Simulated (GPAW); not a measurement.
# A GW chain in GPAW: AlN (P6_3/mmc), part 2 of 2

How does a plane-wave GW calculation on AlN (P6_3/mmc) run from the first input to the gap?

GPAW 26.7.0; LDA and many-body steps on it, plane waves. Known limits of the many-body steps: not at the basis limit; coarse k mesh.

So far. Step 3 (Bands along the symmetry lines): The gap is 3.259 eV, as in the run before at this level. Step 4 (Empty states on the mesh, 3×3×4 mesh, 265 bands): On this mesh the gap is 3.259 eV.

## 5. Screening and self-energy, 3×3×4 mesh, 118 bands, screening to 120 eV

Now the one-shot GW correction: screening in the RPA, then the self-energy of the levels asked for.

This step: G0W0 on LDA, plane waves, PAW.

run.py reads:

```python
import json
import numpy as np
from gpaw.mpi import world
from gpaw.response.g0w0 import G0W0

gw = G0W0('full.gpw',
    filename='gw',
    kpts=[0],
    bands=(6, 10),
    ecut=120,
    nbands=118,
    integrate_gamma='WS',
    ppa=True)
gw.calculate()
res = {mode: {k: v for k, v in r.items() if k != 'sigma_eskwn'}
       for mode, r in gw.all_results.items()}

if world.rank == 0:
    with open('result.json', 'w') as f:
        json.dump(res, f, default=lambda x: x.tolist())
```

Command:

```sh
$ mpirun -n 4 gpaw python run.py
```

Numbers of over 12 decimals in the logs are rounded to 6 here.

What it wrote:

```text
Using integrator: PointIntegrator
FrequencyGridDescriptor(from 0.000+0.000j to 0.000+27.211j eV, 2 points)
Nonperiodic BCs:  [False False False]
Using integrator: PointIntegrator
FrequencyGridDescriptor(from 0.000+0.000j to 0.000+27.211j eV, 2 points)
Nonperiodic BCs:  [False False False]
  ___  _ _ _
 |   || | | |
 | | || | | |
 |__ ||_____|
 |___|

BZ k-points: Symmetries present (total): 12

  [... matrices ...]
36 k-points: 3 x 3 x 4 Monkhorst-Pack grid + [0.000000,0.000000,1/8]
10 k-points in the irreducible part of the Brillouin zone
       k-points in crystal coordinates                weights
   0:     0.00000000    0.00000000    0.00000000          1/36
   1:     0.00000000    0.00000000    0.25000000          2/36
   2:     0.00000000    0.00000000    0.50000000          1/36
   3:     0.33333333    0.00000000   -0.25000000          6/36
   4:     0.33333333    0.00000000    0.00000000          6/36
   5:     0.33333333    0.00000000    0.25000000          6/36
   6:     0.33333333    0.00000000    0.50000000          6/36
   7:     0.33333333    0.33333333    0.00000000          2/36
   8:     0.33333333    0.33333333    0.25000000          4/36
   9:     0.33333333    0.33333333    0.50000000          2/36

Distributing spins, k-points and bands (1 x 1 x 4) over 4 processes
Number of blocks: 1

Quasi particle states:
k-points (IBZ indices): [0]
Band range: (6, 10)
  [... matrices ...]
Computational parameters:
Plane wave cut-off: 120 eV
Number of bands: 118
Coulomb cutoff: None
Broadening: 0.1 eV

fxc modes: GW
Kernel: RPA
Using Godby-Needs plasmon-pole approximation:
  Fitting energy: i*E0, E0 = 1.000 Hartree
Summing all q:

Calculating screened Coulomb potential
No Coulomb truncation
FrequencyGridDescriptor(from 0.000+0.000j to 0.000+27.211j eV, 2 points)
Removing empty qpoint cache files...

Calculating chi0 body with:
    Ground state adapter containing:
    Number of spins: 1
    Number of kpoints: 36
    Number of irreducible kpoints: 10
    Number of completely occupied states: 8
    Number of partially occupied states: 8
    Occupied states memory: 1.171875 M / cpu

    Linear response parametrization:
    q_c: [0.0, 0.0, 0.0]
    Number of frequency points: 2
    Planewave cutoff: 120.0
    Number of bands: 118
    Number of planewaves: 109
    Broadening (eta): 1e-06
    comm.size: 4
    kncomm.size: 4
    blockcomm.size: 1

    Memory estimate of potentially large arrays:
        chi0_wGG: 0.362579 M / cpu
Integrating chi0 body.

Symmetries of q_c:
    Direct symmetries (Uq -> q): 12
    Indirect symmetries (TUq -> q): 0
In total 12 allowed symmetries.

  [... matrices ...]
10 groups of equivalent kpoints. 72.222222% reduction.

Integral kind: response function
Integrating chi0 head and wings.

Symmetries of q_c:
    Direct symmetries (Uq -> q): 12
    Indirect symmetries (TUq -> q): 0
In total 12 allowed symmetries.

  [... matrices ...]
10 groups of equivalent kpoints. 72.222222% reduction.

Integral kind: response function wings

Calculating chi0 body with:
    Ground state adapter containing:
    Number of spins: 1
    Number of kpoints: 36
    Number of irreducible kpoints: 10
    Number of completely occupied states: 8
    Number of partially occupied states: 8
    Occupied states memory: 1.171875 M / cpu

[... the further q-points ...]

Results:
f:      Occupation numbers
eps:     KS-eigenvalues [eV]
vxc:     KS vxc [eV]
exx:     Exact exchange [eV]
sigma:   Self-energies [eV]
dsigma:  Self-energy derivatives
Z:       Renormalization factors
qp:      QP-energies [eV]

k-point 0 (0): (0.000, 0.000, 0.000)                GW
band       f     eps     vxc     exx   sigma  dsigma       Z      qp
                                                                   GW
   6   1.000   6.064 -17.561 -21.451   3.153  -0.260   0.793   5.479
   7   1.000   7.696 -18.539 -21.773   2.759  -0.256   0.796   7.319
   8   0.000  10.956 -14.565  -9.600  -3.823  -0.216   0.823  11.894
   9   0.000  11.922 -13.962  -8.323  -4.152  -0.199   0.834  13.161
```

Run time: 16 s. Hardware: 4 MPI ranks of Arm Neoverse V1, shared host; peak memory 1 GiB.

Numbers from this step:

```yaml
g0w0_gap_on_the_points_computed: 4.576 eV
least_direct_g0w0_gap_on_the_computed_points: 4.576 eV
z_at_the_valence_top: 0.7962
z_at_the_conduction_bottom: 0.8227
starting_gap_on_the_mesh: 3.259 eV
k_of_the_valence_top: 0, 0, 0
k_of_the_conduction_bottom: 0, 0, 0
```

The gap on the mesh goes from 3.26 eV to 4.58 eV, a correction of +1.32 eV.

Limits: finite bands, cutoff and mesh; coarse k mesh. v1 is the top filled band, c1 the lowest empty one. The levels before and after the correction (eV, zero at the valence-band top of each column):

|  | conduction bottom | valence top |
| --- | --- | --- |
| Kohn-Sham | 3.26 | 0.00 |
| G0W0 | 4.58 | 0.00 |

|  | level | energy (eV) |
| --- | --- | --- |
| Kohn-Sham | Γ v2 | -1.632 |
| Kohn-Sham | Γ v1 | 0.000 |
| Kohn-Sham | Γ c1 | 3.259 |
| Kohn-Sham | Γ c2 | 4.226 |
| G0W0 | Γ v2 | -1.839 |
| G0W0 | Γ v1 | 0.000 |
| G0W0 | Γ c1 | 4.576 |
| G0W0 | Γ c2 | 5.843 |

## 6. Where the time went

Times are wall times on 4 MPI ranks of Arm Neoverse V1, shared host, good to a factor of about two.

| step | time | share | memory (GiB) |
| --- | --- | --- | --- |
| ground state | 8.3 s | 19 % | 0.64 |
| bands along the symmetry lines | 8.3 s | 19 % | 0.69 |
| empty states on the mesh | 13 s | 28 % | 1.2 |
| screening and self-energy | 16 s | 35 % | 1.0 |

## 7. What came out

```
LDA gap              : 3.26 eV, direct
G0W0 gap on the mesh : 4.58 eV
GW settings          : 3×3×4 mesh, 118 bands, screening to 120 eV, Godby-Needs plasmon pole
known limits         : not at the basis limit; coarse k mesh
```

What this shows: G0W0 moves the gap on the mesh from 3.26 eV to 4.58 eV (+1.32 eV), with Z of 0.80 and 0.82 at the edges. Only 1 of the mesh's irreducible points was corrected, so a valley elsewhere could overtake. Bands and cutoff are finite, so the gap is not at the basis limit. The miss can reach some tenths of an eV and take either sign; the mesh is an error of its own. These stock PAW sets were not made for GW. In the G0W0 run levels were corrected at 1 k point alone, so a gap called «on the mesh» is the least over those, and an edge elsewhere would be missed. The 3×3×4 mesh is coarse for this cell, which bears on the long-range parts of exchange and screening.

[Paths, hosts, dates, memory and timing lines, banners, echoed tables and standing remarks are left out of the program output.]

[Logs are printed without paths, hosts, clocks, repeated set-up lines and the standing remarks that a program may print on its own settings, such as how far it seeks lower states.]

[Runs of the session that timed out or met a known fault of the program may be left out.]

[Hosts, paths, dates, database ids (printed as entryN), source tags and the programs' standing remarks are cut or masked in the printed files.]
